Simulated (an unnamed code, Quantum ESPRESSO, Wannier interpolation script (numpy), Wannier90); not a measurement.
# VS2: anomalous Hall and Nernst conductivities from Wannier functions, part 3 of 3

Wanted: a Wannier model of VS2 with spin–orbit coupling, checked against the run, and its Hall response.

unnamed code; PBE, plane waves, spinors with spin–orbit coupling; Wannier interpolation.

So far. Step 4 (Berry-phase sums): On the meshes from coarse to fine the spin Hall component z:xy at 300 K reads 18, 9 and 10 (hbar/e) S/cm. The value is small, and the last step changes it by about 1. Step 5 (Another try): States near the Fermi energy mix d with s and p character, which a model of d functions alone can't follow. The s and p orbitals have to be projected too.

**6. A variant**

Level of this step: PBE plane-wave DFT on spinors with spin-orbit coupling, norm-conserving fully relativistic potentials; Wannier functions (unnamed code).

This run tests a mistake that is easy to make.

input.yaml reads:

```yaml
crystal:
  lattice:
    - [1.6342749416, 0.9435490774, 6.1413421183]
    - [-1.6342749416, 0.9435490774, 6.1413421183]
    - [0.0, -1.8870981549, 6.1413421183]
  atoms:
    - { symbol: V, position: [0.0, 0.0, 0.0], spin: 2.0, spin_axis: [0.0, 0.0, 1.0] }
    - { symbol: S, position: [0.74390663, 0.74390663, 0.74390663] }
    - { symbol: S, position: [0.25609337, 0.25609337, 0.25609337] }
kpoints:
  mp_grid: { grid: [8, 8, 8] }
scf:
  occupations: { method: fermi_dirac, width: 0.05 }
  n_extra_bands: 13
  max_iter: 120
hamiltonian:
  xc: pbe
  pseudopotentials: { kind: nc_fr }
magnetization:
  noncollinear: true
  spin_orbit: true
basis:
  ecutwfc: 910.0
checkpoint:
  read: ck
  post_process_only: true
output:
  wannier:
    kmesh: [5, 5, 5]
    projections:
      - { species: V, l: s, shell: 4 }
      - { species: V, l: d, shell: 3 }
      - { species: S, l: s, shell: 3 }
      - { species: S, l: p, shell: 3 }
    seedname: w
    disentanglement: { window: [-6.62, 8.4], conv_tol: 1.0e-07, mix: 1.0 }
    minimise: true
    conv_tol: 1.0e-05
    max_iter: 1500
    write_tb: true
    ahc: { kmesh: [15, 15, 15], sigma_tolerance_s_per_cm: 50.0 }
```

The run is started by

```
> dft run input.yaml --threads 4 --pin off --max-ram 9216MiB --backend cpu --events-out ev --progress --plain --runs-dir out
```

Numbers of over 12 decimals in the logs are rounded to 6 here.

Output:

```text
Warning: basis.ecutwfc = 910 eV is below the records' recommended 1142.878222 eV, and the density's cutoff is lower with it unless basis.ecutrho_ratio is high enough to keep the records' density cutoff: compare with a run at a higher cutoff
basis.fft_grid_basis auto: the FFT boxes are laid along the combinations [[1, 0, -1], [0, 1, -1], [0, 0, 1]] of the cell's own vectors, 3.269, 3.269 and 6.425 Å long. The dense box has 36×36×64 points. Along the cell's own vectors, as sized, it would have 64×64×64, 3.16 times as many. Of the 6 symmetry operations that the crystal satisfies within crystal.symmetry.tolerance (time reversal apart; of a slab, those that  [...]
scf.n_extra_bands = 13 over 25 filled bands (N_el = 25.0): the run solves 38 bands
Engine: dft, aarch64-unknown-linux-gnu
Pseudopotentials: kind: nc_fr
Pseudopotential: V, nc_fr, valence charge 13, recommended cutoff 1142.878222 eV (normal), V.nc_fr.paw (PseudoDojo's, or run here from an input of PseudoDojo's: the run reads no file of this project's for it)
Pseudopotential: S, nc_fr, valence charge 6, recommended cutoff 707.496042 eV (normal), S.nc_fr.paw (PseudoDojo's, or run here from an input of PseudoDojo's: the run reads no file of this project's for it)
Functional definition: PBE
  parameter kappa = 0.804
  parameter beta = 0.066725
  exchange = pbe_x(kappa = kappa, mu = beta*pi^2/3)
  correlation = pbe_c(beta = beta)
Crystal: 3 atoms, lattice volume = 56.820 Å³
Basis set: ecut = 910 eV, 3517 PW (Γ), FFT grids on a1−a3, a2−a3, a3
Bands: 38, of which v1, the nominal top of the filled ones, is band 25 counted from 1 (24 counted from 0)
Symmetry: 6 space group operations + 6 with time reversal
Magnetic group: BNS 166.101 (UNI 1331), of the structure as read, at distance tolerance 3.8e-5 Å
k-points: 65 of 512 (time reversal used)
Projection manifold: j_resolved (fully-relativistic pseudo-atomic orbitals)
Non-local potential: V, projectors of the file, l = 0: 2, l = 1: 4, l = 2: 4
Non-local potential: S, projectors of the file, l = 0: 2, l = 1: 4, l = 2: 4
Initial density: read from a saved state, or passed on in memory by an earlier SCF of this step, an earlier step, the calling program or the single point that the run made first
Stability of the state it starts from, as read at its close in the noncollinear treatment: not read negative (Ritz values of 1 − χ₀K, real part plus size of imaginary part, from 0.28 to 0.29, by the mixing steps under the symmetry group of the SCF that read it, where an eigenvalue check first deferred convergence)
Starting moments: Σ|m| = 2 μB on 1 of 3 sites; this step starts from the density that it was given
Initial wavefunctions: pseudopotential atomic-orbital guess
Functional: x = pbe(κ = 0.804, μ = 0.219515), c = pbe(β = 0.066725)
NSCF: frozen V_eff on 65 k-points
SCF 1: post-processed at a frozen density
NSCF: frozen V_eff on 21 k-points
WARN: eigensolver did not converge (k=2): 2 band(s) unlocked after 20 sweeps at ethr=1.86e-12 eV (storage-precision floor; scheduled 1.00e-12 eV) (lowest unlocked band 36, counted from 0; max residual 2.24e-5 eV among the unlocked bands, 2.24e-5 eV over every band; other slots of this pass that fall short are told together in one closing line; warning suppressed until the next SCF loop or pass starts)
WARN: eigensolver did not converge in 7 slots of this pass, the one above among them; of largest residual over every band (k=6): 3 band(s) unlocked (lowest unlocked band 34, counted from 0; max residual 6.84e-5 eV among the unlocked bands, 6.84e-5 eV over every band); of lowest unlocked band (k=6): band 34
the Wannier pass solved 21 of the 125 points of its mesh, and has the states at the others by symmetry: states obtained by the crystal's operations at points that were solved too leave a residual of 7.07e-13 eV (read by the count's bands and the next), within 5.56e-6 eV
post-processed at a frozen density (a non-self-consistent diagonalisation pass)
Frozen density: held to its close (this run's Kohn–Sham map moves it by 1.010 times the closing residual that it is held to, a close tighter than 2.5e-8 e/Å³ being held as that figure; up to 4 times is held)
Magnetization: |M| = 0.7241 μB,  M = (+0.0000, -0.0000, +0.7241) μB
Absolute magnetization: 0.9969 μB (∫|m|)
  site 0: m = (-0.0000, -0.0000, +0.6952) μB, |m| = 0.6952 μB  (R = 0.97 Å)
  site 1: m = (-0.0000, +0.0000, -0.0472) μB, |m| = 0.0472 μB  (R = 0.97 Å)
  site 2: m = (-0.0000, +0.0000, -0.0472) μB, |m| = 0.0472 μB  (R = 0.97 Å)
Free energy (F): -2611.377491 eV
Harris-Foulkes:  -2611.377491 eV  (|F-HF|=1.14e-10)
Internal energy: -2611.366916 eV  (E = F + TS)
E sigma→0 (E₀):  -2611.372203 eV
Entropy (-TS):   -0.010574 eV (-3.525 meV/atom)
Fermi energy:    7.901681 eV
--- Per-component energies (eV) ---
  E_band       = -256.121256
  E_kinetic    = 1032.735578
  E_local      = -2821.990055  (includes V_loc(G=0)·N_el)
  E_nonlocal   = 101.111885
  E_hartree    = 955.225603
  E_xc         = -483.383592
  E_vxc        = -478.428621  (∫ρ·V_xc dr)
  E_ewald      = -1395.066334
  E_smearing   = -0.010574  (= −TS)
  E_closure    = -0.000000  (closes the sum)
  Σ components = -2611.377491   (vs F -2611.377491, Δ=0.00e0)
--- Band table (eV; the first three rows and the last of 65) ---
  k-point 0: bands = [... 21 lower, 7.2276, 7.6321, 7.9496, 8.0267, 8.0400, 8.1038, 8.1042, 8.1172, ... 9 higher]
  k-point 1: bands = [... 21 lower, 7.1011, 7.1235, 7.1843, 7.4739, 8.2261, 8.2943, 8.4370, 8.8422, ... 9 higher]
  k-point 2: bands = [... 21 lower, 6.5690, 6.6782, 6.6965, 7.2072, 7.9726, 8.5687, 8.6028, 9.1861, ... 9 higher]
  k-point 64: bands = [... 21 lower, 7.2333, 7.8793, 7.9579, 7.9684, 8.0468, 8.0992, 8.1092, 8.1852, ... 9 higher]
Error: output.wannier: at mesh point 0 (counted from 0) output.wannier.disentanglement.window holds 21 states for 28 functions, beside 0 of inner shells that are left out. Raise the window's top, and output.wannier.disentanglement.top_band where it is typed. No Wannier file is written
```

Wall time 36 s (4 threads of Arm Neoverse V1, shared host); peak memory 0.77 GiB.

The run ended with an error.

The program's message: “Error: output.wannier: at mesh point 0 (counted from 0) output.wannier.disentanglement.window holds 21 states for 28 functions, beside 0 of inner shells that are left out. Raise the window's top, and …”

The fault put into the input: outer window too narrow.

The subspace is picked from the outer window, which must hold at least as many states as functions at every k-point. Its top has to go up.

**7. A check by hand**

The volume an atom is 18.94 Å³, and its cube root, d = 2.67 Å, serves as a length scale. One conductance quantum over that length gives (e²/h)/d = 3.874×10⁻⁵ S / 2.67×10⁻⁸ cm = 1451 S/cm. The computed -104 S/cm is -0.07 of that. For a sample with a resistivity of 50 μΩ cm (σ = 2×10⁴ S/cm, a value assumed for the example) the Hall angle would be -104/20000 = -0.52 %.

**8. Summary of results**

```yaml
state: ferromagnetic
anomalous_hall_conductivity_at_300_k_yz_zx_xy: 0, 0, -104 S/cm
anomalous_nernst_conductivity_at_300_k_yz_zx_xy: 0, 0, 1.51 A/(m K)
spin_hall_conductivity_z_xy_spin_current_field_at_300_k: 10 (hbar/e) S/cm
wannier_functions: 28, miss along the path 9.6 meV r.m.s. near the Fermi energy
```

What this shows: At 300 K the intrinsic Hall conductivity along the spin axis is -104 S/cm. The spin Hall conductivity z:xy is 10 (hbar/e) S/cm (in doubt, see below). In doubt: the spin Hall value (on the coarsest mesh the averaging over the point group removed a part that isn't small against it). A shift of the Fermi energy by ±0.1 eV moves the largest component between -291 and 48.7 S/cm, so doping, disorder or another functional can change it much. Leaving out the off-diagonal position elements (the tight-binding limit) moves the Hall vector by 0.77 %. The Nernst value follows the slope of the Hall curve: the Mott formula on that slope gives 1.5 A/(m K) against 1.5 from the full integral. The curvature on the map reaches about 14 Å². The search found 3 touching points with a Chern number within 0.2 eV of the Fermi energy; their charges sum to -1, so the list is not whole. In the results only the spin Hall component with the spin along the moments is given; where spin–orbit splittings are small, it also hangs on the damping of close pairs (0.02 eV here). Only the intrinsic part is computed; wherever there are carriers, scattering adds side-jump and skew parts of either sign. The moments ended far under the typed ones, so the state and its Hall response may hang strongly on the settings. The cell comes from a database of computed structures and need not be a phase that has been made.

[Logs and program files are shortened in this print: banners, set-up blocks, solver, clock and traceback lines can be left out without a mark of their own.]

[Logs are printed without paths, hosts, clocks, repeated set-up lines and the standing remarks that a program may print on its own settings, such as how far it seeks lower states.]

[Hosts, paths, dates, database ids (printed as entryN), source tags and the programs' standing remarks are cut or masked in the printed files.]

[Where a cell is said to come from a database of computed structures, the database is the Materials Project.]

[Lattice constants of own cells that a recipe calls measured were typed without a cited source.]

[This study's Quantum ESPRESSO runs used version 7.5.]
